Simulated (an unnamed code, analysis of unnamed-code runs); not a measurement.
# Charge state 0 of V_P in BP (F-43m)

Wanted: the geometry of V_P at charge 0 in BP (F-43m), and the states that it brings. We take a cell of 64 host atoms with 1 P taken out.

Method: plane-wave PAW DFT, r2SCAN; relaxation and single points of a defect supercell, in the unnamed code.

### Step 1. The structure

The cell holds 63 atoms: 32 B and 31 P. Its edges and angles: a = 9.073 Å, b = 9.073 Å, c = 9.073 Å, α = 90.0°, β = 90.0°, γ = 90.0°. It derives from BP (space group F-43m). Nearest the centre at fractional (0.375, 0.375, 0.375): B11 at 1.96 Å, B18 at 1.96 Å, B33 at 1.96 Å, B56 at 1.96 Å, P7 at 3.21 Å, P6 at 3.21 Å, P5 at 3.21 Å, P13 at 3.21 Å.

The host's dielectric constants go in as inputs: 9.30 for the electrons alone, 9.45 with the ions, computed on the host (DFPT, PBEsol, on the LDA cell), and a cell off the functional's own equilibrium shifts the ionic part.

The cell's shortest repeat is 9.1 Å.

Spin is on, and the cell's moment is fixed at 1 μB.

### Step 2. Relaxing the atoms, r2SCAN

Random displacements of about 0.05 Å break the site symmetry at the start, so that the relaxation can reach a distorted minimum if there is one. Forces are taken at the zone centre alone. The electron count is odd, so at least one spin is unpaired; this run locks the moment at 1 μB.

Input file q0_M1.relax_smeared/input.yaml:

```yaml
crystal:
  lattice:
    - [9.07280782, 0.0, 0.0]
    - [0.0, 0.0, -9.07280782]
    - [0.0, 9.07280782, 0.0]
  atoms:
    - { symbol: B, position: [0.0, 0.0, 0.0] }
    - { symbol: B, position: [0.0, 0.25, 0.25] }
    - { symbol: B, position: [0.25, 0.0, 0.25] }
    - { symbol: B, position: [0.25, 0.25, 0.0] }
    - { symbol: P, position: [0.125, 0.125, 0.375] }
    - { symbol: P, position: [0.125, 0.375, 0.125] }
    - { symbol: P, position: [0.375, 0.125, 0.125] }
    - { symbol: B, position: [0.0, 0.0, 0.5] }
    - { symbol: B, position: [0.0, 0.25, 0.75] }
    - { symbol: B, position: [0.25, 0.0, 0.75] }
    - { symbol: B, position: [0.25, 0.25, 0.5] }
    - { symbol: P, position: [0.125, 0.125, 0.875] }
    - { symbol: P, position: [0.125, 0.375, 0.625] }
    - { symbol: P, position: [0.375, 0.125, 0.625] }
    - { symbol: P, position: [0.375, 0.375, 0.875] }
    - { symbol: B, position: [0.0, 0.5, 0.0] }
    - { symbol: B, position: [0.0, 0.75, 0.25] }
    - { symbol: B, position: [0.25, 0.5, 0.25] }
    - { symbol: B, position: [0.25, 0.75, 0.0] }
    - { symbol: P, position: [0.125, 0.625, 0.375] }
    - { symbol: P, position: [0.125, 0.875, 0.125] }
    - { symbol: P, position: [0.375, 0.625, 0.125] }
    - { symbol: P, position: [0.375, 0.875, 0.375] }
    - { symbol: B, position: [0.0, 0.5, 0.5] }
    - { symbol: B, position: [0.0, 0.75, 0.75] }
    - { symbol: B, position: [0.25, 0.5, 0.75] }
    - { symbol: B, position: [0.25, 0.75, 0.5] }
    - { symbol: P, position: [0.125, 0.625, 0.875] }
    - { symbol: P, position: [0.125, 0.875, 0.625] }
    - { symbol: P, position: [0.375, 0.625, 0.625] }
    - { symbol: P, position: [0.375, 0.875, 0.875] }
    - { symbol: B, position: [0.5, 0.0, 0.0] }
    - { symbol: B, position: [0.5, 0.25, 0.25] }
    - { symbol: B, position: [0.75, 0.0, 0.25] }
    - { symbol: B, position: [0.75, 0.25, 0.0] }
    - { symbol: P, position: [0.625, 0.125, 0.375] }
    - { symbol: P, position: [0.625, 0.375, 0.125] }
    - { symbol: P, position: [0.875, 0.125, 0.125] }
    - { symbol: P, position: [0.875, 0.375, 0.375] }
    - { symbol: B, position: [0.5, 0.0, 0.5] }
    - { symbol: B, position: [0.5, 0.25, 0.75] }
    - { symbol: B, position: [0.75, 0.0, 0.75] }
    - { symbol: B, position: [0.75, 0.25, 0.5] }
    - { symbol: P, position: [0.625, 0.125, 0.875] }
    - { symbol: P, position: [0.625, 0.375, 0.625] }
    - { symbol: P, position: [0.875, 0.125, 0.625] }
    - { symbol: P, position: [0.875, 0.375, 0.875] }
    - { symbol: B, position: [0.5, 0.5, 0.0] }
    - { symbol: B, position: [0.5, 0.75, 0.25] }
    - { symbol: B, position: [0.75, 0.5, 0.25] }
    - { symbol: B, position: [0.75, 0.75, 0.0] }
    - { symbol: P, position: [0.625, 0.625, 0.375] }
    - { symbol: P, position: [0.625, 0.875, 0.125] }
    - { symbol: P, position: [0.875, 0.625, 0.125] }
    - { symbol: P, position: [0.875, 0.875, 0.375] }
    - { symbol: B, position: [0.5, 0.5, 0.5] }
    - { symbol: B, position: [0.5, 0.75, 0.75] }
    - { symbol: B, position: [0.75, 0.5, 0.75] }
    - { symbol: B, position: [0.75, 0.75, 0.5] }
    - { symbol: P, position: [0.625, 0.625, 0.875] }
    - { symbol: P, position: [0.625, 0.875, 0.625] }
    - { symbol: P, position: [0.875, 0.625, 0.625] }
    - { symbol: P, position: [0.875, 0.875, 0.875] }
  host:
    repeats: [2, 2, 2]
    atoms:
      - { symbol: B, position: [0.0, 0.0, 0.0] }
      - { symbol: B, position: [0.0, 0.5, 0.5] }
      # ... 6 more atoms of the perfect host
basis:
  ecutwfc: 500
  xc_grid: 2
hamiltonian:
  xc: r2scan
kpoints:
  mp_grid: { grid: [1, 1, 1] }
magnetization:
  spin_polarized: true
  initial_magnetization: 1
  spin_locking: { lock_magnetization: hard }
scf:
  occupations: { method: fermi_dirac, width: 0.01 }
  max_iter: 60
output:
  forces: true
  charged_corrections:
    epsilon: 9.3
    static_epsilon: 9.45
    defect_position: [0.375, 0.375, 0.375]
relax:
  f_tol: 0.01
  max_steps: 80
  random_displacement: { amplitude: 0.05, seed: 5147 }
checkpoint:
  write: "../q0_M1.relax_smeared.run"
  compress: false
  write_wavefunctions: true
  write_every: 100000
```

The run is started by

```sh
$ dft run input.yaml --threads 4 --pin off --max-ram 7536MiB --backend cpu --events-out ev --progress --plain --runs-dir out
```

Numbers of over 12 decimals in the logs are rounded to 6 here.

The program printed:

```text
[... repeated set-up lines and file paths are left out, and long positions are rounded to six places ...]
Warning: This run holds its total moment fixed (magnetization.spin_locking.lock_magnetization: hard) and mixes its density by anderson or broyden (scf.mixing.algorithm, typed or taken by auto). [...]
Engine: dft, aarch64-unknown-linux-gnu
Pseudopotentials: kind: paw
Pseudopotential: B, paw, valence charge 3, recommended cutoff 500 eV (meta_gga), B.paw
Pseudopotential: P, paw, valence charge 5, recommended cutoff 500 eV (meta_gga), P.paw
Functional definition: r2SCAN
  parameter k0 = 0.174
  parameter k1 = 0.065
  parameter a1 = 4.9479
  exchange = r2scan_x(k0 = k0, k1 = k1, a1 = a1)
  correlation = r2scan_c
Crystal: 63 atoms, lattice volume = 746.836 Å³
Basis set: ecut = 500 eV, 18949 PW (Γ), exchange–correlation on 144×144×144 points (8 copies of the dense FFT grid, shifted against one another)
Bands: 189, of which v1, the nominal top of the filled ones, is band 126 counted from 1 (125 counted from 0)
Symmetry: 1 space group operations
k-points: 1
Non-local potential: B, projectors of the file, l = 0: 2, l = 1: 2, l = 2: 1
Non-local potential: P, projectors of the file, l = 0: 2, l = 1: 2, l = 2: 2
PAW form: soft (Blöchl's): semilocal exchange-correlation on the pseudo side does not see the compensation charge
PAW frozen core: B, regenerated for the run's functional (the file was generated under x = pbe(κ = 0.804, μ = 0.219515), c = pbe(β = 0.066725))
PAW frozen core: P, regenerated for the run's functional (the file was generated under x = pbe(κ = 0.804, μ = 0.219515), c = pbe(β = 0.066725))
PAW one-centre angular grid: B, 302 points (default); XC on 160 Gauss nodes
PAW one-centre angular grid: P, 302 points (default); XC on 160 Gauss nodes
Initial density: superposition of atomic densities (chi_scale 0.1, normalization cell)
Starting moments: Σ|m| = 1 μB on 63 of 63 sites
Initial wavefunctions: pseudopotential atomic-orbital guess
Functional: x = r2scan, c = r2scan; τ floored in thin density (d = 2e-4 eV/Å³)
SCF iter   1: F=—  HF=-28573.261909 eV  |F-HF|=—  |Δ(HF+E_count)|=         —  Δρ=4.34e-2 (↑4.34e-2 ↓4.34e-2)  dr2=5.82e1  dr2_τ=1.64e0  dr2_m=4.26e-2  M=1.000 μB ∫|m|=1.006 μB  β_m=1.20  ethr=3.10e-3  ⟨swp⟩=7.0  Hψ=1928  notcnv=0  defer=44
preconditioner: auto → Resta (q_TF=auto, 2.275 Å⁻¹)  ε∞=4.5  [insulator: Δε(μ)=0.055 eV  Ē_g=11.470 eV  σ=0.010 eV  W_gap=0.88  n_scr=146 (ndim 8)  ℏωp=21.5 eV  f_vac=0.000  D(μ)=11.44/eV (n_scr^D=56)  ε∞_Penn≈4.5]
spin=Collinear: Resta preconditioning applied to the charge; magnetization (m = ρ↑ − ρ↓) channel mixes plain (no charge-response kernel on spin).
SCF iter   2: F=—  HF=-28565.231149 eV  |F-HF|=—  |Δ(HF+E_count)|=    8.03e0  Δρ=3.03e-2 (↑3.03e-2 ↓3.01e-2)  dr2=2.66e1  dr2_τ=4.87e-2  dr2_m=1.73e-2  M=1.000 μB ∫|m|=1.217 μB  β_m=1.20  ethr=3.10e-3  ⟨swp⟩=2.0  Hψ=644  notcnv=0  defer=108  κ⁻¹=1.0e0(r=1)
SCF iter   3: F=—  HF=-28561.168747 eV  |F-HF|=—  |Δ(HF+E_count)|=    4.06e0  Δρ=1.07e-2 (↑1.06e-2 ↓1.07e-2)  dr2=3.04e0  dr2_τ=1.48e-2  dr2_m=1.43e-2  M=1.000 μB ∫|m|=1.572 μB  β_m=1.20  ethr=3.10e-3  ⟨swp⟩=2.5  Hψ=549  notcnv=0  defer=108  κ⁻¹=6.2e-2(r=2)
SCF iter   4: F=—  HF=-28561.203235 eV  |F-HF|=—  |Δ(HF+E_count)|=   3.45e-2  Δρ=5.59e-3 (↑5.59e-3 ↓5.30e-3)  dr2=9.26e-1  dr2_τ=2.53e-3  dr2_m=6.81e-3  M=1.000 μB ∫|m|=1.616 μB  β_m=1.20  ethr=1.21e-3  ⟨swp⟩=2.0  Hψ=454  notcnv=0  defer=118  κ⁻¹=9.4e-3(r=3)
SCF iter   5: F=—  HF=-28561.195728 eV  |F-HF|=—  |Δ(HF+E_count)|=   7.51e-3  Δρ=3.12e-3 (↑3.12e-3 ↓1.76e-3)  dr2=2.73e-1  dr2_τ=1.06e-3  dr2_m=6.76e-3  M=1.000 μB ∫|m|=1.669 μB  β_m=1.20  ethr=3.69e-4  ⟨swp⟩=3.0  Hψ=504  notcnv=0  defer=118  κ⁻¹=1.7e-3(r=4)
SCF iter   6: F=—  HF=-28561.184252 eV  |F-HF|=—  |Δ(HF+E_count)|=   1.15e-2  Δρ=1.99e-3 (↑1.99e-3 ↓1.49e-3)  dr2=1.23e-1  dr2_τ=5.70e-4  dr2_m=9.63e-4  M=1.000 μB ∫|m|=1.643 μB  β_m=1.20  ethr=1.09e-4  ⟨swp⟩=2.5  Hψ=385  notcnv=0  defer=118  κ⁻¹=1.6e-3(r=5)
SCF iter   7: F=—  HF=-28561.169831 eV  |F-HF|=—  |Δ(HF+E_count)|=   1.44e-2  Δρ=8.74e-4 (↑7.75e-4 ↓8.74e-4)  dr2=1.39e-2  dr2_τ=1.82e-4  dr2_m=1.83e-3  M=1.000 μB ∫|m|=1.590 μB  β_m=1.20  ethr=4.89e-5  ⟨swp⟩=4.0  Hψ=529  notcnv=0  defer=118  κ⁻¹=9.4e-5(r=6)
SCF iter   8: F=—  HF=-28561.187381 eV  |F-HF|=—  |Δ(HF+E_count)|=   1.75e-2  Δρ=8.27e-4 (↑8.27e-4 ↓4.75e-4)  dr2=1.37e-2  dr2_τ=1.29e-4  dr2_m=1.45e-3  M=1.000 μB ∫|m|=1.642 μB  β_m=1.20  ethr=5.54e-6  ⟨swp⟩=4.0  Hψ=616  notcnv=0  defer=118  κ⁻¹=4.3e-5(r=7)
SCF iter   9: F=—  HF=-28561.196509 eV  |F-HF|=—  |Δ(HF+E_count)|=   9.13e-3  Δρ=6.52e-4 (↑6.52e-4 ↓3.38e-4)  dr2=7.82e-3  dr2_τ=8.19e-5  dr2_m=7.05e-4  M=1.000 μB ∫|m|=1.736 μB  β_m=1.20  ethr=5.46e-6  ⟨swp⟩=4.0  Hψ=617  notcnv=0  defer=118  κ⁻¹=1.5e-5(r=8)
SCF iter  10: F=—  HF=-28561.199411 eV  |F-HF|=—  |Δ(HF+E_count)|=   2.90e-3  Δρ=2.74e-4 (↑2.71e-4 ↓2.74e-4)  dr2=1.22e-3  dr2_τ=3.50e-5  dr2_m=1.06e-5  M=1.000 μB ∫|m|=1.812 μB  β_m=1.20  ethr=3.11e-6  ⟨swp⟩=3.5  Hψ=666  notcnv=0  defer=118  κ⁻¹=8.5e-6(r=8)
SCF iter  11: F=—  HF=-28561.200453 eV  |F-HF|=—  |Δ(HF+E_count)|=   1.04e-3  Δρ=1.41e-4 (↑1.41e-4 ↓1.32e-4)  dr2=2.76e-4  dr2_τ=7.95e-6  dr2_m=8.90e-6  M=1.000 μB ∫|m|=1.808 μB  β_m=1.20  ethr=4.86e-7  ⟨swp⟩=2.5  Hψ=550  notcnv=0  defer=118  κ⁻¹=5.0e-5(r=8)
SCF iter  12: F=—  HF=-28561.200649 eV  |F-HF|=—  |Δ(HF+E_count)|=   1.96e-4  Δρ=7.72e-5 (↑7.72e-5 ↓3.78e-5)  dr2=9.74e-5  dr2_τ=8.00e-7  dr2_m=1.24e-5  M=1.000 μB ∫|m|=1.808 μB  β_m=1.20  ethr=1.10e-7  ⟨swp⟩=2.5  Hψ=481  notcnv=0  defer=118  κ⁻¹=3.5e-5(r=8)
SCF iter  13: F=—  HF=-28561.200698 eV  |F-HF|=—  |Δ(HF+E_count)|=   4.88e-5  Δρ=1.85e-5 (↑1.85e-5 ↓1.64e-5)  dr2=5.75e-6  dr2_τ=8.33e-8  dr2_m=5.70e-7  M=1.000 μB ∫|m|=1.804 μB  β_m=1.20  ethr=3.88e-8  ⟨swp⟩=3.0  Hψ=598  notcnv=0  defer=118  κ⁻¹=3.0e-5(r=8)
SCF iter  14: F=—  HF=-28561.200699 eV  |F-HF|=—  |Δ(HF+E_count)|=   1.35e-6  Δρ=1.18e-5 (↑1.18e-5 ↓8.80e-6)  dr2=2.63e-6  dr2_τ=3.11e-8  dr2_m=2.39e-7  M=1.000 μB ∫|m|=1.801 μB  β_m=1.20  ethr=9.96e-10  ⟨swp⟩=5.5  Hψ=1162  notcnv=0  κ⁻¹=6.4e-6(r=8)
SCF iter  15: F=-28561.200700 eV  HF=-28561.200700 eV  |F-HF|=2.10e-9  |Δ(HF+E_count)|=   7.76e-7  Δρ=3.96e-6 (↑3.63e-6 ↓3.96e-6)  dr2=3.19e-7  dr2_τ=7.02e-9  dr2_m=1.30e-8  M=1.000 μB ∫|m|=1.802 μB  ethr=9.96e-10  ⟨swp⟩=5.0  Hψ=1058  notcnv=0
SCF 1 converged in 15 iterations: F = -28561.200700 eV  dr2 = 3.19e-7
  greatest PAW one-centre occupation: 0.774 electrons in one spin orbital (limit 2), on the P atom at site 30 (counted from 0), in its partial waves of l = 0
[...]
SCF iter   1: F=—  HF=-28563.415890 eV  |F-HF|=—  |Δ(HF+E_count)|=         —  Δρ=3.16e-5 (↑3.16e-5 ↓2.97e-5)  dr2=2.40e-5  dr2_τ=2.61e-6  dr2_m=1.52e-6  M=1.000 μB ∫|m|=1.900 μB  β_m=1.20  ethr=8.47e-8  ⟨swp⟩=4.5  Hψ=884  notcnv=0  defer=113
SCF iter   2: F=—  HF=-28563.416469 eV  |F-HF|=—  |Δ(HF+E_count)|=   5.79e-4  Δρ=2.02e-5 (↑2.02e-5 ↓1.88e-5)  dr2=1.18e-5  dr2_τ=2.78e-8  dr2_m=5.93e-8  M=1.000 μB ∫|m|=1.900 μB  β_m=1.20  ethr=9.56e-9  ⟨swp⟩=2.5  Hψ=682  notcnv=0  defer=113  κ⁻¹=1.0e0(r=1)
SCF iter   3: F=—  HF=-28563.416467 eV  |F-HF|=—  |Δ(HF+E_count)|=   1.91e-6  Δρ=9.83e-6 (↑9.45e-6 ↓9.83e-6)  dr2=2.20e-6  dr2_τ=9.10e-9  dr2_m=3.50e-8  M=1.000 μB ∫|m|=1.900 μB  β_m=1.20  ethr=4.70e-9  ⟨swp⟩=2.5  Hψ=468  notcnv=0  defer=113  κ⁻¹=2.4e-1(r=2)
SCF iter   4: F=—  HF=-28563.416467 eV  |F-HF|=—  |Δ(HF+E_count)|=   1.76e-7  Δρ=6.16e-6 (↑6.16e-6 ↓4.38e-6)  dr2=1.12e-6  dr2_τ=4.09e-9  dr2_m=4.44e-8  M=1.000 μB ∫|m|=1.900 μB  β_m=1.20  ethr=8.78e-10  ⟨swp⟩=2.5  Hψ=478  notcnv=0  defer=113  κ⁻¹=1.3e-2(r=3)
SCF iter   5: F=—  HF=-28563.416467 eV  |F-HF|=—  |Δ(HF+E_count)|=   4.19e-8  Δρ=4.79e-6 (↑4.79e-6 ↓3.64e-6)  dr2=7.03e-7  dr2_τ=1.69e-9  dr2_m=1.29e-8  M=1.000 μB ∫|m|=1.900 μB  β_m=1.20  ethr=4.46e-10  ⟨swp⟩=2.5  Hψ=459  notcnv=0  defer=113  κ⁻¹=5.4e-3(r=4)
SCF iter   6: F=—  HF=-28563.416467 eV  |F-HF|=—  |Δ(HF+E_count)|=   1.44e-7  Δρ=2.17e-6 (↑2.17e-6 ↓1.59e-6)  dr2=8.07e-8  dr2_τ=1.42e-9  dr2_m=1.53e-8  M=1.000 μB ∫|m|=1.900 μB  β_m=1.20  ethr=3.98e-11  ⟨swp⟩=3.0  Hψ=1335  notcnv=0  κ⁻¹=6.7e-4(r=5)
SCF iter   7: F=—  HF=-28563.416467 eV  |F-HF|=—  |Δ(HF+E_count)|=   9.28e-8  Δρ=1.73e-6 (↑1.73e-6 ↓7.33e-7)  dr2=4.71e-8  dr2_τ=4.39e-10  dr2_m=6.44e-9  M=1.000 μB ∫|m|=1.900 μB  β_m=1.20  ethr=3.22e-11  ⟨swp⟩=5.0  Hψ=1081  notcnv=0  κ⁻¹=3.6e-4(r=6)
SCF iter   8: F=—  HF=-28563.416467 eV  |F-HF|=—  |Δ(HF+E_count)|=   2.71e-8  Δρ=1.09e-6 (↑1.09e-6 ↓5.35e-7)  dr2=2.03e-8  dr2_τ=1.58e-10  dr2_m=1.62e-9  M=1.000 μB ∫|m|=1.900 μB  β_m=1.20  ethr=1.88e-11  ⟨swp⟩=5.0  Hψ=977  notcnv=0  κ⁻¹=1.0e-4(r=7)
SCF iter   9: F=-28563.416467 eV  HF=-28563.416467 eV  |F-HF|=1.38e-9  |Δ(HF+E_count)|=   7.21e-9  Δρ=3.24e-7 (↑3.24e-7 ↓3.14e-7)  dr2=2.18e-9  dr2_τ=1.15e-11  dr2_m=1.05e-10  M=1.000 μB ∫|m|=1.900 μB  ethr=8.08e-12  ⟨swp⟩=4.0  Hψ=866  notcnv=0
SCF 7 converged in 9 iterations: F = -28563.416467 eV  dr2 = 2.18e-9
relax step   7: F+E_penalty+E_count = -28563.41646702 eV  Δ(F+E_penalty+E_count) = -2.639e-5 eV  max|allowed force component| = 3.293e-3 eV/Å  Δτ_max = 0.0021 Å  (9 SCF iters, accepted)
NSCF: frozen V_eff on 1 k-points
the band table was solved once a step of the walk had ended and its energy, with any forces and stress, was formed, with the checks that follow a solve (2066 applications of the Hamiltonian). They found nothing against the state; [...]
iter 1 solved again at ethr=1.00e-12 eV; its pass at ethr=3.10e-3 eV (dr2=2.21e-9 eV) is discarded
SCF iter   1: F=—  HF=-28563.416467 eV  |F-HF|=—  |Δ(HF+E_count)|=         —  Δρ=3.25e-7 (↑3.25e-7 ↓3.14e-7)  dr2=2.17e-9  dr2_τ=1.15e-11  dr2_m=1.05e-10  M=1.000 μB ∫|m|=1.900 μB  β_m=1.20  ethr=1.00e-12  ⟨swp⟩=2.0  Hψ=1304  notcnv=0
SCF iter   2: F=-28563.416467 eV  HF=-28563.416467 eV  |F-HF|=5.24e-10  |Δ(HF+E_count)|=   1.14e-9  Δρ=2.86e-7 (↑2.86e-7 ↓2.30e-7)  dr2=1.83e-9  dr2_τ=6.32e-12  dr2_m=4.20e-11  M=1.000 μB ∫|m|=1.900 μB  ethr=1.00e-12  ⟨swp⟩=2.5  Hψ=634  notcnv=0
SCF 8 converged in 2 iterations: F = -28563.416467 eV  dr2 = 1.83e-9
NSCF: frozen V_eff on 1 k-points
the band table was solved once a step of the walk had ended and its energy, with any forces and stress, was formed, with the checks that follow a solve (1430 applications of the Hamiltonian). They found nothing against the state; [...]
SCF converged after 2 iterations
Stability not checked: this state was not tested for a lower state beside it, because the mixer in use, unlike msr1, does not test its closes by its own steps (another_mixer; see scf.mixing.algorithm and scf.lower_state_search)
Magnetization: 1.0000 μB (126.0000 up, 125.0000 down)
Absolute magnetization: 1.9078 μB (∫|ρ↑−ρ↓|, with the PAW one-centre terms)
Spin contamination: 0.1203 ħ² per cell (⟨S²⟩ above its minimum at these occupations)
Per-site moments (μB) at R_I (Å): [(-0.00030082, 0.810326), (0.00314645, 0.807544), (0.00314809, 0.807533), [... 60 left out ...]
Free energy (F): -28563.416467 eV
Harris-Foulkes:  -28563.416467 eV  (|F-HF|=5.24e-10)
Internal energy: -28563.416467 eV  (E = F + TS)
E sigma→0 (E₀):  -28563.416467 eV
Entropy (-TS):   -0.000000 eV (-0.000 meV/atom)
Fermi energy:    10.203973 (↑ 10.243191, ↓ 9.513266) eV
--- Per-component energies (eV) ---
  E_band       = 542.060867
  E_kinetic    = 3828.664643
  E_local      = -2398.410570  (includes V_loc(G=0)·N_el)
  E_nonlocal   = 1379.443182
  E_hartree    = 650.491200
  E_xc         = -2854.225028
  E_vxc        = -3391.173843  (∫ρ·V_xc dr)
  E_paw        = -20411.366601  (= ΣΔE_a)
  E_vpaw       = -332.276053  (= ΣTr[D̂ρ^β])
  E_aug_tail   = -0.000033  (compensation charges beyond the density's cutoff)
  E_vtau       = 154.831065  (kinetic-family band-sum trace: ∫τ·v_τ [+ j·A + Jᵃ·Aᵃ] dr)
  E_ewald      = -8754.607007
  E_core_change = -3.406253  (= ΣΔE_core)
  E_smearing   = -0.000000  (= −TS)
  E_closure    = -0.000000  (closes the sum)
  Σ components = -28563.416467   (vs F -28563.416467, Δ=0.00e0)
--- Forces (eV/Å), atoms counted from 1 ---
  atom   1  B      0.00005221     0.00011168    -0.00026254
  atom   2  B     -0.00030919    -0.00012754     0.00043095
  [... 2 atoms left out ...]
  atom   5  P     -0.00061581     0.00135197     0.00072920
  atom   6  P      0.00093106    -0.00004360    -0.00169294
  [... 4 atoms left out ...]
  atom  11  B      0.00122984    -0.00247134    -0.00157917
  [... 1 atom left out ...]
  atom  13  P     -0.00061333     0.00070234     0.00142320
  atom  14  P     -0.00074416     0.00087427     0.00057779
  [... 3 atoms left out ...]
  atom  18  B     -0.00094094    -0.00018519     0.00029146
  [... 3 atoms left out ...]
  atom  22  P     -0.00116186    -0.00008388     0.00011314
  [... 7 atoms left out ...]
  atom  30  P      0.00233640    -0.00058546    -0.00000631
  [... 2 atoms left out ...]
  atom  33  B     -0.00077333    -0.00139380     0.00063556
  [... 22 atoms left out ...]
  atom  56  B      0.00234281     0.00103591    -0.00295303
  [... 7 atoms left out ...]
  max |Σ_I F_I| component: 2.62e-3 eV/Å
--- Band table (eV) ---
  k-point 0 ↑: bands = ["-7.2828", "-5.7964", "-5.7856", "-5.7794", [... 181 left out ...] "15.8629", "15.8727", "15.8789", "16.0625"]
  k-point 0 ↓: bands = ["-7.2711", "-5.7940", "-5.7861", "-5.7694", [... 181 left out ...] "15.8648", "15.8894", "15.8956", "16.0738"]
--- Relaxed structure (7 steps of the walk, 6 accepted, 0 SCFs on fresh bases) ---
  F+E_penalty+E_count = -28563.41646702 eV   max|allowed force component| = 3.293e-3 eV/Å
  atoms:
    - { symbol: B, position: [0.000162, 0.000487, 0.000597] }
    - { symbol: B, position: [0.000129, 0.250090, 0.251515] }
    [... 2 atoms left out ...]
    - { symbol: P, position: [0.124767, 0.125092, 0.376530] }
    - { symbol: P, position: [0.126405, 0.373657, 0.127643] }
    [... 4 atoms left out ...]
    - { symbol: B, position: [0.236134, 0.236462, 0.512815] }
    [... 1 atom left out ...]
    - { symbol: P, position: [0.126172, 0.375235, 0.624621] }
    - { symbol: P, position: [0.374906, 0.126498, 0.624619] }
    [... 3 atoms left out ...]
    - { symbol: B, position: [0.237641, 0.512982, 0.238208] }
    [... 3 atoms left out ...]
    - { symbol: P, position: [0.376956, 0.624202, 0.127640] }
    [... 7 atoms left out ...]
    - { symbol: P, position: [0.375374, 0.624420, 0.624604] }
    [... 2 atoms left out ...]
    - { symbol: B, position: [0.512655, 0.237963, 0.238215] }
    [... 22 atoms left out ...]
    - { symbol: B, position: [0.514038, 0.514359, 0.512700] }
    [... 7 atoms left out ...]
```

Run time: 2 min. Hardware: 4 threads of Arm Neoverse V2, shared host; peak memory 1.6 GiB.

(Continued in part 2 of 2.)

[Logs are printed without paths, hosts, clocks, repeated set-up lines and the standing remarks that a program may print on its own settings, such as how far it seeks lower states.]

[Hosts, paths, dates, database ids (printed as entryN), source tags and the programs' standing remarks are cut or masked in the printed files.]

[A defect's name tells the site on which it was built; relaxed atoms can leave that site.]

[For some hosts the program warned that the k-mesh of the response run may be too coarse for force constants and the static dielectric constant; such warnings are not shown here.]
